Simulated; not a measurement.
# Bands by layer and vacuum level of monolayer T-SnS2, strain -2 %, part 2 of 2

How far below the vacuum do the levels of monolayer T-SnS2, strain -2 % lie, and where along the normal do they sit? Spin–orbit coupling is left out of the bands unless a step names it.

DFT, PBEsol, plane-wave PAW, scalar-relativistic; PAW set soft_1.

So far, gap on the k-mesh (eV): step 2 (relaxation) 1.49.

## Step 3: Layer-resolved bands, DOS and potential (continued)

A(k,E), middle over k along the path and E. Zero: valence-band maximum.

Ten even steps from '_' (0.01 eV⁻¹) to '@' (0.91 eV⁻¹), each cell a mean:
```
@@%%++====**%%##----**%%@@@@##**==::..------======::**@@@@@@
____..::::....::****++--::--==::..::::::..______..::..______
__________________..--______::--::..__....::::::..__________
______________________::----..______________________________
____________..::----..______..::::__________________________
::::--------::..____..::--::::__..--::________________..::::
____________________________________..--::________::--..____
________________________________________..--------..________
____________________________________________________________
____________________________________________________________
________________..::::--==--::..____________________________
--::::......::::::..::--::--==--::::::::::::::::::::::::----
__................====......----==--..______________________
________....____--::__________......------::::....__________
______..____..==::______________::..__..::--==++++==::..____
__....::--==++..__________________::..____________..--::..__
##++==--::::________________________::::______________--++##
..::::::..____________________________..::::______..::::::..
__________________................__________::::::..________
____________--==------::::::::----==--______________________
________::==..______________________..==::__________________
__..--==::______________________________::==--::::::::....__
```
Columns: k along the path (Å⁻¹) from 0 to 2.78; rows upwards: E (eV) from -6.95 to 5.96.

Peaks of A(k,E) at the labelled points: for each region the eleven nearest the zero at most, each over 6 % of that point's highest, and the highest may be left out; weight and spread sum the levels within three half widths or 0.3 eV, so near peaks share levels. Peaks of the spectral function, the first 40 of 57 rows:

```tsv
point	weight on	E (eV)	A (1/eV)	weight near the peak	rms spread of levels (eV)
K	total	-3.91	6.583	2	0
K	total	-3.53	3.606	1	0
K	total	-0.91	6.324	2	0
K	total	2.59	3.17	1	0
K	total	5.85	6.319	2	0
K	top	-3.91	1.766	0.533	0
K	top	-3.53	1.165	0.331	0
K	top	-0.91	2.142	0.678	0
K	top	2.59	1.087	0.343	0
K	top	5.85	1.658	0.525	0
K	middle	-3.91	1.609	0.5	0
K	middle	-3.55	0.315	0.065	0
K	middle	-0.91	0.798	0.252	0
K	middle	2.59	0.683	0.216	0
K	middle	5.85	2.059	0.652	0
Γ	total	-5.29	3.192	1	0
Γ	total	-1.25	3.328	1	0
Γ	total	-0.47	6.765	2	0
Γ	total	-0.05	6.735	2	0
Γ	total	2.69	3.209	1	0
Γ	total	3.89	3.229	1	0
Γ	total	5.55	6.491	2	0
Γ	top	-5.29	0.973	0.305	0
Γ	top	-1.25	1.057	0.317	0
Γ	top	-0.47	2.195	0.647	0
Γ	top	-0.05	2.334	0.696	0
Γ	top	2.69	0.703	0.219	0
Γ	top	3.89	0.686	0.212	0
Γ	top	5.55	1.181	0.359	0
Γ	middle	-5.29	0.919	0.288	0
Γ	middle	-1.25	0.402	0.121	0
Γ	middle	-0.47	0.729	0.217	0
Γ	middle	-0.05	0.6	0.175	0
Γ	middle	2.69	0.658	0.205	0
Γ	middle	3.89	0.674	0.208	0
Γ	middle	5.55	2.464	0.774	0
M	total	-4.79	3.198	1	0
M	total	-2.37	6.104	2	0.021
M	total	-0.77	3.369	1	0
M	total	-0.35	3.374	1	0
```

The DOS has structure finer than the step of the table below, so its rows give means over 2 eV, whole bins alone (the curve runs from -22.8 to 7.63 eV). Peaks (eV: height): total -20.8: 36.3, -11.2: 4.93, -0.8: 5.21, 6.0: 6.04; S 3p -2.6: 2.40, -1.2: 4.01, -0.8: 4.97, 6.0: 1.46; S 3s -11.9: 1.71, -11.2: 4.22; Sn 5p -2.6: 0.688, 5.1: 1.29, 6.0: 2.28, 6.5: 1.59; Sn 5s -7.0: 0.869, 2.1: 0.393, 2.6: 0.903, 3.1: 0.592.

The DOS by E, zero at the valence-band maximum; means over each step; values in states/eV/cell:

```tsv
E (eV)	total	S 3p	S 3s	Sn 5p	Sn 5s	Sn 4d
-20	4.77	0.0148	0.0103	0.00222	3.1e-4	4.75
-18	0	0	0	0	0	0
-16	0	0	0	0	0	0
-14	0.283	0.0157	0.155	0.0368	0.0754	2.3e-4
-12	1.67	0.0321	1.24	0.303	0.0754	0.0129
-10	0.0480	4.0e-4	0.0414	0.00434	0.00104	6.9e-4
-8	0.149	0.0583	0.00937	1.2e-4	0.0796	2.4e-4
-6	0.851	0.330	0.176	0.00304	0.334	0.00117
-4	1.21	0.770	0.0672	0.349	0.00663	0.00218
-2	2.06	1.66	0.0581	0.301	0.0167	0.00444
0	1.72	1.65	0.00831	0.0299	0.00352	0.00887
2	0.810	0.439	0.00868	0.0234	0.298	4.4e-4
4	0.518	0.154	0.0564	0.181	0.0750	8.5e-5
6	3.29	0.653	0.122	1.25	0.00590	2.0e-4
```

Simulated valence spectra by photon energy, shown to 13 eV, since a deeper line would dwarf them at some energies; the 100 % can be that line's tail at the edge; this run's widths, added to any smearing of the DOS itself: Gaussian 0.45 eV, Lorentzian 0.1 eV plus 0.08 an eV of depth. Table of intensity by binding energy, zero at the valence-band maximum; values in % of the maximum within 13 eV:

```tsv
binding energy (eV)	21.2 eV	40.8 eV	600 eV	1486.7 eV	8047.8 eV
-1.0	1.66	2.94	3.16	3.70	1.78
-0.5	4.35	5.67	5.89	6.20	2.61
0.0	32.7	33.6	33.7	31.0	9.80
0.5	92.7	92.8	92.8	84.2	26.8
1.0	87.6	87.7	87.9	81.3	29.4
1.5	42.8	43.5	44.1	43.7	21.2
2.0	40.6	41.4	42.4	45.2	27.5
2.5	51.9	53.0	54.6	59.9	39.3
3.0	36.1	37.8	39.3	44.9	32.0
3.5	27.9	30.3	31.9	37.7	28.2
4.0	26.3	28.8	30.4	36.9	28.8
4.5	22.4	25.5	27.4	34.3	28.8
5.0	11.8	17.5	20.7	28.4	29.4
5.5	9.61	18.7	24.2	35.6	44.1
6.0	8.08	16.6	22.3	33.7	45.9
6.5	8.68	17.1	23.5	36.2	53.4
7.0	8.35	16.3	22.6	34.9	53.1
7.5	3.78	9.67	12.8	19.5	25.6
8.0	1.53	6.85	8.61	12.8	12.7
8.5	0.877	6.61	8.15	12.1	10.2
9.0	0.599	7.26	8.97	13.4	10.7
9.5	0.448	8.77	11.0	16.7	13.6
10.0	0.353	12.0	15.5	24.1	20.9
10.5	-	20.3	26.9	43.2	40.4
11.0	-	37.1	50.3	82.5	81.1
11.5	-	44.3	60.1	99.3	99.5
12.0	-	37.3	50.2	82.8	83.6
12.5	-	29.1	38.7	63.2	63.6
```

Maxima picked by a test of local sharpness, so broad peaks and shoulders can be missing; peaks within 0.45 eV of a curve's cut are left out. Valence peaks, by row:

```tsv
photon energy (eV)	binding energy (eV)	height (% of the maximum within 13 eV)	main shell	its share (%)
21.2	6.749	9.14	S 3p	96.73
21.2	2.449	52.56	S 3p	86.91
21.2	0.6989	100	S 3p	98.5
40.8	20.8	681	Sn 4d	99.88
40.8	11.4	44.62	S 3s	72.07
40.8	6.749	17.63	S 3p	47.34
40.8	5.449	18.76	S 3p	45.78
40.8	2.449	53.64	S 3p	80.25
40.8	0.6989	100	S 3p	92.82
600	20.8	760	Sn 4d	99.87
600	11.4	60.61	S 3s	76.54
600	6.749	24.4	S 3p	33.76
600	5.499	24.28	S 3s	34.77
600	4.149	30.65	S 3p	63.35
600	2.449	55.23	S 3p	76.92
600	0.6989	100	S 3p	91.6
1487	20.8	1023	Sn 4d	99.85
1487	11.4	100	S 3s	77.66
1487	6.749	37.65	Sn 5s	44.61
1487	5.549	35.74	S 3s	39.32
1487	4.199	37.47	S 3p	43.8
1487	2.449	60.35	S 3p	59.91
1487	0.6989	91.08	S 3p	85.6
8048	20.8	348.1	Sn 4d	99.57
8048	11.45	100	S 3s	79.73
8048	6.799	57.24	Sn 5s	77.73
8048	4.249	30	Sn 5p	50.74
8048	2.499	39.45	Sn 5p	48.22
8048	0.7989	30.19	S 3p	62.48
```

From the valence-band maximum. Table of planar mean, electrostatic potential by z:

```tsv
z (Å)	planar mean, electrostatic potential (eV)
0.0	6.57
0.5	6.57
1.0	6.57
1.5	6.57
2.0	6.57
2.5	6.57
3.0	6.57
3.5	6.57
4.0	6.57
4.5	6.57
5.0	6.56
5.5	6.49
6.0	6.17
6.5	4.54
7.0	-1.74
7.5	-5.45
8.0	-5.28
8.5	-6.37
9.0	-5.43
9.5	-6.26
10.0	-5.37
10.5	-5.25
11.0	-0.718
11.5	4.96
12.0	6.24
12.5	6.51
13.0	6.56
13.5	6.57
14.0	6.57
14.5	6.57
15.0	6.57
15.5	6.57
16.0	6.57
16.5	6.57
17.0	6.57
17.5	6.57
```

The intensity has structure finer than the step of the table below, so its rows give means over 1 eV, whole bins alone (the curve runs from -22.8 to 1.43 eV). Peaks (eV: height): S K-beta -0.7: 99.7; S K-beta, E along x -0.5: 82.7; S K-beta, E along y -0.5: 82.7; S K-beta, E along z -0.8: 145; S L2,3 -11.4: 99.8, -5.5: 18.7.

Shapes are the site's partial DOS without matrix elements, which overweights lines from ligand s bands. Table of intensity by emission energy less the core level's binding energy, zero at the valence-band maximum; means over each step; values in % of the unpolarised maximum:

```tsv
emission energy less the core level's binding energy (eV)	S K-beta	S K-beta, E along x	S K-beta, E along y	S K-beta, E along z	S L2,3
-22	0.283	0.273	0.273	0.302	0.731
-21	0.435	0.423	0.423	0.459	1.21
-20	0.369	0.363	0.363	0.380	1.06
-19	0.269	0.263	0.263	0.281	0.990
-18	0.251	0.242	0.242	0.267	1.23
-17	0.274	0.261	0.261	0.301	1.74
-16	0.334	0.308	0.308	0.385	2.80
-15	0.471	0.406	0.406	0.601	5.68
-14	0.814	0.640	0.640	1.16	16.4
-13	1.21	0.996	0.996	1.62	35.6
-12	1.29	1.16	1.16	1.57	73.2
-11	1.16	1.13	1.13	1.24	75.1
-10	1.16	1.20	1.20	1.06	17.7
-9	1.66	1.83	1.83	1.31	6.33
-8	3.56	4.27	4.27	2.14	4.20
-7	9.36	11.6	11.6	4.90	8.65
-6	11.6	11.6	11.6	11.8	14.1
-5	16.5	16.3	16.3	17.1	11.8
-4	27.4	30.2	30.2	21.8	7.36
-3	41.1	41.6	41.6	40.0	7.53
-2	51.6	51.2	51.2	52.3	5.47
-1	86.1	70.2	70.2	118	3.15
0	49.5	50.6	50.6	47.1	0.967
```

Sums over each group's atoms; left-over states aren't shared out by site. Site centres, by row:

```tsv
group	element	shell	occupied states	centre of occupied part (eV)	centre up to the window's top (eV)
layer 1	S	3s	1.769	-10.59	-9.03
layer 1	S	3p	4.533	-2.298	-0.7592
layer 2	Sn	5s	1.186	-7.891	-3.794
layer 2	Sn	5p	2.059	-6.087	1.113
layer 2	Sn	4d	9.998	-20.7	-20.69
layer 3	S	3s	1.769	-10.59	-9.03
layer 3	S	3p	4.533	-2.298	-0.7592
```

Shapes are the site's partial DOS without matrix elements, which overweights lines from ligand s bands. Emission peaks, by row:

```tsv
line	energy (eV)	height (%)
S K-beta	-2.349	53.12
S K-beta	-0.6989	100
S K-beta, E along x	-6.749	13.43
S K-beta, E along x	-2.299	52.89
S K-beta, E along x	-0.4989	82.81
S K-beta, E along y	-6.749	13.43
S K-beta, E along y	-2.299	52.89
S K-beta, E along y	-0.4989	82.81
S K-beta, E along z	-5.299	18
S K-beta, E along z	-2.449	54.15
S K-beta, E along z	-0.7989	145.3
S L2,3	-11.35	100
S L2,3	-5.449	18.87
S L2,3	-3.199	7.284
S L2,3	-2.499	10.26
```

Recipe: projected DOS times atomic cross section and asymmetry factor (unpolarised light, 45° from the beam), occupied states only, Fermi edge at 300 K, a Lorentzian width of 0.1 eV growing by 0.08 eV per eV of binding energy, and a resolution of 0.45 eV. Each atom is damped by exp[−depth/(λ cos θ)], θ = 45° from the normal, λ from the universal curve. Curves are cut 10 eV under the photon energy, above any shell that the free atom's threshold puts out of reach, or at the lower edge of the window: 10.1 eV at 21.2 eV, 22.8 eV at 40.8 eV, 22.8 eV at 600 eV, 22.8 eV at 1486.7 eV and 22.8 eV at 8047.8 eV. Matrix elements of the solid and inelastic losses aren't modelled, nor non-dipole terms, which matter above 3 keV.

How the area divides among the shells (%):

```tsv
shell	21.2 eV	40.8 eV	600 eV	1486.7 eV	8047.8 eV
S 3s	0.0	4.6	5.9	7.4	17.2
S 3p	91.8	10.2	8.9	5.7	3.2
Sn 5s	0.1	0.3	0.9	1.5	9.2
Sn 5p	8.1	1.0	1.0	1.7	5.8
Sn 4d	0.0	83.9	83.3	83.7	64.5
```

Regions along c: top from 10.1 to 14.5 Å, middle from 8.4 to 9.6 Å.

States with weight above 0.08 nearest the zero at K of the zone, within the window kept, -7.2 to 6.0 eV (levels that the program groups as degenerate share a row):

```tsv
E (eV)	weight, total	weight, top	weight, middle
-7.19	1.00	0.15	0.38
-3.91	2.00	0.53	0.50
-3.53	1.00	0.33	0.07
-0.92	2.00	0.68	0.25
2.58	1.00	0.34	0.22
5.84	2.00	0.53	0.65
```

States with weight above 0.08 nearest the zero at Γ of the zone, within the window kept, -7.2 to 6.0 eV (levels that the program groups as degenerate share a row):

```tsv
E (eV)	weight, total	weight, top	weight, middle
-5.29	1.00	0.30	0.29
-1.24	1.00	0.32	0.12
-0.47	2.00	0.65	0.22
-0.05	2.00	0.70	0.17
2.68	1.00	0.22	0.20
3.90	1.00	0.21	0.21
5.55	2.00	0.36	0.77
```

States with weight above 0.08 nearest the zero at M of the zone, within the window kept, -7.2 to 6.0 eV (levels that the program groups as degenerate share a row):

```tsv
E (eV)	weight, total	weight, top	weight, middle
-7.00	1.00	0.20	0.32
-4.78	1.00	0.29	0.18
-2.38	1.00	0.31	0.21
-2.34	1.00	0.26	0.21
-0.76	1.00	0.32	0.15
-0.34	1.00	0.38	0.05
1.48	1.00	0.28	0.24
4.62	1.00	0.26	0.16
5.92	1.00	0.29	0.24
```

The largest force component on a free atom is 0.058 eV/Å, a little over the usual target of 0.03 eV/Å.

## Step 4: What came out

| Property | Result |
| --- | --- |
| ionisation potential | 6.57 eV |
| electron affinity (Kohn–Sham) | 5.10 eV |

What this shows: The valence top of monolayer T-SnS2, strain -2 % lies 6.57 eV below the vacuum and the lowest empty level 5.10 eV. The gap on the path is indirect, from a point between Γ and M to M. At 21.2 eV the valence spectrum has its highest listed peaks within 9.65 eV at 0.7 eV (S 3p) and 2.4 eV (S 3p). At 1486.7 eV the valence spectrum has its highest listed peaks within 13 eV at 0.7 eV (S 3p), 2.4 eV (S 3p), 4.2 eV (mixed, S 3p leading), 6.7 eV (mixed, Sn 5s leading) and 11.4 eV (S 3s), and the deeper Sn 4d line at 20.8 eV is higher still (without the spin–orbit splitting that a measurement shows). The shell named is the one with most of the intensity, cross sections included, not always the one with most states there. In the main run, from 1486.7 eV towards hard X-rays the S 3s share grows by 10 points, as its cross section falls more slowly with photon energy than those of the shells it gains on. The strain counts from the parent's lattice, not from this functional's own. Semilocal functionals put filled localised shells such as Sn 4d too near the top of the filled states. Spin–orbit coupling is left out, which matters for the heavy atoms here. The affinity uses the Kohn–Sham gap, which is too small, so the true affinity is lower and the true ionisation potential usually higher.

Wall times of the underlying runs (SnS2, 3 atoms, cutoff 420 eV), all on 4 threads of Intel Xeon at 2.70GHz, shared host:

| run | level | k-mesh | wall time |
| --- | --- | --- | --- |
| relaxation of atoms | PBEsol+D3(BJ) | 6×6×1 | 3 s |
| SCF, states at listed k-points and DOS | PBEsol | 12×12×1 | 4.1 s |

[Logs are printed without paths, hosts, clocks, repeated set-up lines and the standing remarks that a program may print on its own settings, such as how far it seeks lower states.]

[Hosts, paths, dates, database ids (printed as entryN), source tags and the programs' standing remarks are cut or masked in the printed files.]

[Maps of the electrostatic potential energy from the program leave out the sawtooth potential of an applied field or a dipole correction, so their vacuum need not be flat; work functions include it.]
